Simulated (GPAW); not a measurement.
# Optical response of VO2, part 2 of 2

Aim: the dielectric function of VO2, and the optical constants that follow from it. The cell comes from an older database entry, whose edges can differ from later determinations, mostly by under a per cent.

GPAW 26.7.0; DFT, PBE, plane-wave PAW (GPAW data sets), scalar-relativistic, RPA, optical limit.

So far. Step 2 (Ground state): There are states at the Fermi level within the smearing, so the occupations stay smeared and the carriers get a Drude term.

### Step 4. Dielectric function, RPA (continued)

Sum at mesh points, not converged in k. Table of Im ε by photon energy; read off at these points:

```csv
photon energy (eV),E ∥ x,E ∥ y,E ∥ z
0.50,19.5,13.4,20.1
1.00,6.58,9.44,6.55
1.50,3.46,3.66,3.30
2.00,2.51,1.65,2.66
2.50,4.52,3.87,4.40
3.00,8.81,6.34,10.1
3.10,9.00,6.50,10.1
3.50,7.74,5.25,8.32
4.00,8.00,5.41,8.50
4.50,7.28,5.76,7.78
5.00,5.94,4.24,6.40
5.50,5.08,4.23,5.41
6.00,4.62,5.63,4.99
6.50,4.34,6.40,4.49
6.76,4.38,7.55,4.50
7.00,4.35,6.87,4.57
7.50,3.61,5.90,3.67
8.00,2.90,4.45,2.95
8.50,2.31,2.47,2.33
9.00,1.64,1.72,1.69
9.50,1.21,1.07,1.21
10.00,0.934,0.621,0.949
10.50,0.827,0.785,0.864
11.00,0.864,0.681,0.974
11.50,0.865,0.590,1.03
12.00,1.10,0.523,1.02
12.50,1.16,0.680,1.10
13.00,1.18,1.03,1.09
13.50,1.21,1.02,1.14
14.00,1.27,0.977,1.19
14.50,1.29,1.37,1.20
```

Values under 1 per cm are given as 1; sum at mesh points, not converged in k. Table of absorption coefficient by photon energy:

```csv
photon energy (eV),E ∥ x (1/cm),E ∥ y (1/cm),E ∥ z (1/cm)
0.492,2.5e5,1.4e5,2.4e5
1.010,2.2e5,2.0e5,2.1e5
1.486,1.5e5,1.6e5,1.4e5
1.985,1.0e5,72186,1.0e5
2.508,1.9e5,1.8e5,1.8e5
3.018,4.6e5,3.6e5,4.9e5
3.510,5.5e5,4.0e5,5.7e5
3.980,6.6e5,4.7e5,6.9e5
4.516,8.1e5,6.1e5,8.4e5
4.981,8.6e5,5.5e5,8.9e5
5.515,8.4e5,5.6e5,8.7e5
6.021,8.9e5,7.8e5,9.4e5
6.494,9.7e5,9.4e5,1.0e6
6.985,1.1e6,1.3e6,1.1e6
7.496,1.1e6,1.4e6,1.2e6
8.026,1.1e6,1.5e6,1.2e6
8.516,1.1e6,1.4e6,1.2e6
9.023,1.0e6,1.2e6,1.1e6
9.483,8.9e5,1.1e6,9.2e5
10.026,6.8e5,7.0e5,7.2e5
10.519,5.6e5,6.0e5,5.9e5
11.029,5.2e5,4.9e5,5.9e5
11.479,5.1e5,4.1e5,6.4e5
12.023,6.0e5,3.1e5,6.0e5
12.504,6.6e5,3.7e5,6.6e5
13.000,6.8e5,5.6e5,6.7e5
13.512,7.4e5,5.9e5,7.1e5
14.040,8.0e5,5.5e5,7.7e5
14.493,8.7e5,7.4e5,8.2e5
```

Sum at mesh points, not converged in k. Reflectivity at normal incidence against photon energy; read off at these points:

```csv
photon energy (eV),E ∥ x (%),E ∥ y (%),E ∥ z (%)
0.50,76.8,49.6,74.0
1.00,45.0,37.1,43.7
1.50,18.0,19.1,17.1
2.00,19.7,16.9,21.2
2.50,28.2,25.1,28.1
3.00,33.9,28.3,36.5
3.26,34.2,27.5,35.9
3.50,31.8,24.6,33.0
4.00,32.9,25.1,34.1
4.29,34.6,25.8,35.7
4.50,33.9,26.4,35.4
5.00,32.7,21.0,34.2
5.50,29.0,21.0,30.1
6.00,28.1,25.9,29.9
6.50,29.0,28.5,30.9
7.00,30.6,35.3,31.5
7.50,32.6,38.1,33.7
8.00,31.3,44.0,33.9
8.27,32.2,47.3,34.7
8.50,33.3,45.9,34.3
9.00,32.8,43.2,35.3
9.50,26.5,44.0,29.0
10.00,17.0,32.4,19.6
10.50,9.56,13.0,10.8
11.00,5.49,7.68,6.77
11.50,4.47,4.14,7.41
12.00,5.27,1.66,5.70
12.50,6.01,2.38,6.09
13.00,5.93,4.44,5.78
13.50,6.40,4.44,5.96
14.00,6.68,4.14,6.46
14.50,7.58,6.57,6.79
```

Sum at mesh points, not converged in k. Im ε, E ∥ x against photon energy; read off at these points:

```csv
photon energy (eV),without local fields,with local fields
0.50,19.4,19.5
1.00,6.67,6.58
1.50,3.54,3.46
2.00,2.60,2.51
2.50,4.83,4.52
3.00,9.25,8.81
3.10,9.44,9.00
3.50,7.80,7.74
4.00,7.74,8.00
4.50,6.65,7.28
5.00,5.31,5.94
5.50,4.85,5.08
6.00,4.90,4.62
6.50,4.66,4.34
7.00,4.55,4.35
7.50,3.55,3.61
8.00,2.73,2.90
8.50,2.13,2.31
9.00,1.59,1.64
9.50,1.19,1.21
10.00,0.910,0.934
10.50,0.822,0.827
11.00,0.876,0.864
11.50,0.877,0.865
12.00,1.13,1.10
12.50,1.20,1.16
13.00,1.24,1.18
13.50,1.31,1.21
14.00,1.43,1.27
14.50,1.43,1.29
```

Sum at mesh points, not converged in k. Loss function −Im 1/ε at q → 0 against energy loss; read off at these points:

```csv
energy loss (eV),E ∥ x,E ∥ y,E ∥ z
0.50,0.0236,0.0738,0.0272
1.00,0.134,0.0994,0.138
1.42,0.221,0.209,0.205
1.50,0.208,0.209,0.180
2.00,0.0619,0.0536,0.0550
2.50,0.0458,0.0546,0.0446
3.00,0.0720,0.0843,0.0620
3.50,0.105,0.120,0.0964
4.00,0.108,0.118,0.103
4.50,0.134,0.136,0.126
5.00,0.168,0.168,0.156
5.50,0.195,0.140,0.183
6.00,0.215,0.134,0.200
6.50,0.230,0.129,0.222
7.00,0.229,0.145,0.217
7.50,0.263,0.164,0.255
8.00,0.320,0.178,0.300
8.50,0.369,0.247,0.358
9.00,0.493,0.349,0.449
9.50,0.745,0.495,0.704
10.00,1.07,1.27,1.04
10.10,1.08,1.58,1.06
10.38,1.06,1.27,1.08
10.50,1.04,1.22,1.05
11.00,0.729,1.11,0.736
11.50,0.614,0.844,0.731
12.00,0.477,0.449,0.609
12.50,0.512,0.317,0.575
13.00,0.478,0.383,0.546
13.50,0.504,0.404,0.520
14.00,0.482,0.327,0.527
14.50,0.544,0.310,0.553
```

From ε follow the optical constants at some laser and lamp lines:

```csv
wavelength (nm),n x,k x,R (%) x,1/α x,n y,k y,R (%) y,1/α y
800,1.81,0.891,16.7,71 nm,1.77,0.945,17.3,67 nm
532,2.90,0.603,25.5,70 nm,2.74,0.505,23.1,84 nm
450,3.19,1.177,32.7,30 nm,2.87,0.936,27.6,38 nm
405,2.92,1.536,34.1,21 nm,2.66,1.212,28.4,27 nm
365,2.53,1.636,33.1,18 nm,2.32,1.209,25.7,24 nm
308,2.41,1.664,33.1,15 nm,2.31,1.167,25.0,21 nm
193,1.50,1.505,29.5,10 nm,2.22,1.379,27.6,11 nm
```

In reflection the computed colour is faintly blue: x = 0.278, y = 0.298, luminous reflectivity 23 %.

### Step 5. Outcome

At this level (PBE, RPA) VO2 is a metal. The mesh is too coarse to trust the carriers' weight, the reflectivity or the colour to better than tens of per cent. In reflection the computed colour is faintly blue: x = 0.278, y = 0.298, luminous reflectivity 23 %. The carriers' damping of 0.05 eV is typed, not computed; it shapes the response at the lowest energies. The magnetic state comes from one start and need not be the lowest. In this version of GPAW the matrix elements of the optical limit are incomplete, which can lower ε − 1 by up to a tenth where first-row anions or d states rule, and shift it by more in d metals. GPAW's carrier term has the form −ωp²/(ω + i·rate)², which damps like twice the rate and fails at low energy, so the curves leave the lowest energies out. The sum runs over mesh points 0.18 Å⁻¹ apart with no interpolation, so peaks are partly noise of the mesh, and the Drude plasma energy, a sum over the Fermi surface, isn't converged.

Measured cost of the runs behind these results (GPAW, PBE, VO2, 6 atoms, cutoff 400 eV), all on 1 thread of Arm Neoverse V1, shared host:

| run | k-mesh | local-field cutoff | wall time |
| --- | --- | --- | --- |
| SCF | 5×8×5 | – | 2.5 min |
| states at fixed density | 8×12×8 | – | 9.3 min |
| dielectric function | 8×12×8 | 50 eV | 2.2 min |

Each time is that of one step. Some steps read the files of earlier runs, which need not all be listed here.

[Machine, clock and banner lines and Python warnings are left out of the logs.]

[Logs are printed without paths, hosts, clocks, repeated set-up lines and the standing remarks that a program may print on its own settings, such as how far it seeks lower states.]

[Hosts, paths, dates, database ids (printed as entryN), source tags and the programs' standing remarks are cut or masked in the printed files.]
